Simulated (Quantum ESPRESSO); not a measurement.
# Monolayer GeS, strain +5 %: surface electronic structure, part 6 of 6

How far below the vacuum do the levels of monolayer GeS, strain +5 % lie, and where along the normal do they sit?

Quantum ESPRESSO 7.5; DFT, PBEsol, plane waves, ultrasoft GBRV pseudopotentials, scalar-relativistic.

So far: The starting structure; Projected DOS and spectra; Relaxing the atoms; Self-consistent run; Planar potential and vacuum level; Bands by layer.

## Step 7: Bands by layer (continued)

A(k,E), top over k along the path and E. Zero: valence-band maximum.

Ten even steps from '0' (0.00 eV⁻¹) to '9' (1.38 eV⁻¹), each cell a mean:
```
001336544653100000051000340000
022254333345320001510110023000
512200011001234566555545559866
252232222221158775246665211531
534423321013531101431001430045
244354334664310014100000024001
532211333223235651000000001555
000000000000121000000000000000
000000000000000000000000000000
000000000000000000000000000000
000133333321221011000000000000
456532100255324445654444555554
321012333100110000023333221123
222222222222231111000000000011
332100000002359966630000003554
111122223444431141024201453111
344443222332000003101455213443
000012332100000000344455431000
000000010000000000001000000000
000002323200000000000000000000
000021000120000000000000000000
000210000002100000000000000000
```
Columns: k along the path (Å⁻¹) from 0 to 3.03 (not evenly spaced); rows upwards: E (eV) from -6.41 to 5.63.

A(k,E), middle over k along the path and E. Zero: valence-band maximum.

Ten even steps from '0' (0.00 eV⁻¹) to '9' (1.28 eV⁻¹), each cell a mean:
```
000001111221000000020000110000
011110000012110001200010011000
201100010000112233344444435322
121122222221124432135554211210
212323211002321000430001430023
123233333542110003100000024001
322210122122112230000000001443
000000000000110000000000000000
000000000000000000000000000000
000000000000000000000000000000
000122222211121010000000000000
233310000123224433322222223332
210000111000110000011111110012
222111111111231110000000000012
443200000013469965530000002554
211233334554431141024101343112
556654332331000004100344224655
000112222100000000444555542000
000000000000000000001000000000
000000111100000000000000000000
000010000010000000000000000000
000100000001000000000000000000
```
Columns: k along the path (Å⁻¹) from 0 to 3.03 (not evenly spaced); rows upwards: E (eV) from -6.41 to 5.63.

Peaks of A(k,E) at the labelled points: for each region the eleven nearest the zero at most, each over 6 % of that point's highest, and the highest may be left out; weight and spread sum the levels within three half widths or 0.3 eV, so near peaks share levels. Peaks of the spectral function, the first 40 of 81 rows:

```csv
point,weight on,E (eV),A (1/eV),weight near the peak,rms spread of levels (eV)
X,total,-3.21,6.377,2,0
X,total,-2.09,6.453,2,0
X,total,-0.93,6.392,2,0
X,total,2.11,6.465,2,0
X,total,3.05,6.486,2,0
X,total,4.19,6.416,2,0
X,top,-3.21,1.399,0.438,0
X,top,-2.09,1.555,0.481,0
X,top,-0.93,1.959,0.614,0
X,top,2.11,1.821,0.563,0
X,top,3.05,1.796,0.553,0
X,top,4.19,1.995,0.623,0
X,middle,-3.21,1.856,0.584,0
X,middle,-2.09,1.596,0.495,0
X,middle,-0.93,1.223,0.382,0
X,middle,2.11,1.048,0.324,0
X,middle,3.05,1.003,0.309,0
X,middle,4.19,0.855,0.266,0
Γ,total,-4.89,3.23,1,0
Γ,total,-3.89,3.334,1,0
Γ,total,-3.13,6.008,2,0.028
Γ,total,-1.63,3.351,1,0
Γ,total,-1.13,3.354,1,0
Γ,total,0.01,3.234,1,0
Γ,total,2.27,4.066,2,0.088
Γ,total,2.41,4.114,2,0.088
Γ,total,3.03,3.389,1,0
Γ,total,3.99,3.343,1,0
Γ,total,4.71,3.383,1,0
Γ,top,-4.89,0.997,0.309,0
Γ,top,-3.89,1.027,0.312,0
Γ,top,-3.13,1.221,0.403,0.028
Γ,top,-1.63,0.847,0.251,0
Γ,top,-1.13,0.955,0.286,0
Γ,top,0.01,1.147,0.356,0
Γ,top,2.25,1.228,0.542,0.087
Γ,top,2.41,0.993,0.542,0.087
Γ,top,3.03,0.893,0.264,0
Γ,top,3.99,0.757,0.225,0
Γ,top,4.71,0.898,0.267,0
```

States with weight above 0.08 nearest the zero at X of the zone, within the window kept, -6.7 to 5.7 eV (levels that the program groups as degenerate share a row):

```csv
E (eV),"weight, total","weight, top","weight, middle"
-3.20,2.00,0.44,0.58
-2.10,2.00,0.48,0.49
-0.93,2.00,0.61,0.38
2.10,2.00,0.56,0.32
3.05,2.00,0.55,0.31
4.19,2.00,0.62,0.27
```

States with weight above 0.08 nearest the zero at Γ of the zone, within the window kept, -6.7 to 5.7 eV (levels that the program groups as degenerate share a row):

```csv
E (eV),"weight, total","weight, top","weight, middle"
-3.90,1.00,0.31,0.26
-3.16,1.00,0.21,0.28
-3.10,1.00,0.20,0.24
-1.64,1.00,0.25,0.12
-1.14,1.00,0.29,0.11
0.00,1.00,0.36,0.21
2.24,1.00,0.33,0.14
2.42,1.00,0.22,0.25
3.03,1.00,0.26,0.18
3.98,1.00,0.23,0.23
```

States with weight above 0.08 nearest the zero at Y of the zone, within the window kept, -6.7 to 5.7 eV (levels that the program groups as degenerate share a row):

```csv
E (eV),"weight, total","weight, top","weight, middle"
-2.28,2.00,0.61,0.57
-2.23,2.00,0.42,0.40
-0.63,2.00,0.48,0.47
2.02,2.00,0.60,0.24
3.62,2.00,0.54,0.31
4.08,2.00,0.63,0.28
```

States with weight above 0.08 nearest the zero at S of the zone, within the window kept, -6.7 to 5.7 eV (levels that the program groups as degenerate share a row):

```csv
E (eV),"weight, total","weight, top","weight, middle"
-3.99,2.00,0.47,0.49
-3.39,2.00,0.54,0.37
-0.93,2.00,0.69,0.35
3.67,2.00,0.58,0.46
4.50,2.00,0.49,0.42
```

## Step 8: Outcome

```
ionisation potential          : 5.25 eV
electron affinity (Kohn–Sham) : 3.53 eV
```

In words: The valence top of monolayer GeS, strain +5 % lies 5.25 eV below the vacuum and the lowest empty level 3.53 eV. The gap on the path is indirect, from Γ to a point between Γ and Y. The scalar-relativistic gap is 0.72 eV wider than in the crystal as given, the usual direction, since the bands that disperse along the stacking narrow in few sheets; relaxation of the sheet may add to it. At 21.2 eV the valence spectrum has its highest listed peaks within 10.7 eV at 0.8 eV (S 3p), 2.2 eV (S 3p), 3.4 eV (S 3p) and 7.7 eV (S 3p). At 1486.7 eV the valence spectrum has its highest listed peaks within 13 eV at 0.8 eV (mixed, S 3p leading), 2.3 eV (S 3p), 3.4 eV (S 3p), 7.7 eV (Ge 4s) and 12.2 eV (S 3s). The shell named is the one with most of the intensity, cross sections included, not always the one with most states there. In the main run, from 1486.7 eV towards hard X-rays the Ge 4s share grows by 22 points, as its cross section falls more slowly with photon energy than those of the shells it gains on. The strain counts from the parent's lattice, not from this functional's own. Where the k-mesh misses a band edge that the path finds, ionisation potential and affinity are moved to the path's edges (step: bands potential). Semilocal functionals put filled localised shells such as Ge 3d too near the top of the filled states. The affinity uses the Kohn–Sham gap, which is too small, so the true affinity is lower and the true ionisation potential usually higher.

Measured cost of this study's runs, whether or not they are used above (GeS, cutoff 544.2 eV), on shared hosts:

| program | run | level | atoms | k-mesh | hardware | wall time |
| --- | --- | --- | --- | --- | --- | --- |
| Quantum ESPRESSO's pw.x | SCF | PBEsol | 8 | 4×8×6 | 4 MPI ranks of Arm Neoverse V2 | 69 s |
| Quantum ESPRESSO's projwfc.x | projections | PBEsol | 8 | 4×8×6 | 4 MPI ranks of Arm Neoverse V2 | 2.9 s |
| Quantum ESPRESSO's pw.x | relaxation of atoms | PBEsol+D3(BJ) | 4 | 6×6×1 | 4 MPI ranks of Arm Neoverse V2 | 4.1 min |
| Quantum ESPRESSO's pw.x | SCF | PBEsol | 4 | 8×6×1 | 4 MPI ranks of Arm Neoverse V2 | 29 s |
| Quantum ESPRESSO's pp.x and average.x | post-processing | PBEsol | 4 | 8×6×1 | 1 thread of Arm Neoverse V2 | 1.9 s |
| Quantum ESPRESSO's projwfc.x | projections | PBEsol | 4 | 8×6×1 | 4 MPI ranks of Arm Neoverse V2 | 1.1 s |
| Quantum ESPRESSO's pw.x | bands at fixed density | PBEsol | 4 | – | 4 MPI ranks of Arm Neoverse V2 | 33 s |

Each time is that of one step. Some steps read the files of earlier runs, which need not all be listed here.

[Logs are printed without paths, hosts, clocks, repeated set-up lines and the standing remarks that a program may print on its own settings, such as how far it seeks lower states.]

[Hosts, paths, dates, database ids (printed as entryN), source tags and the programs' standing remarks are cut or masked in the printed files.]

[Maps of the electrostatic potential energy from the unnamed code leave out the sawtooth potential of an applied field or a dipole correction, so their vacuum need not be flat; work functions include it.]
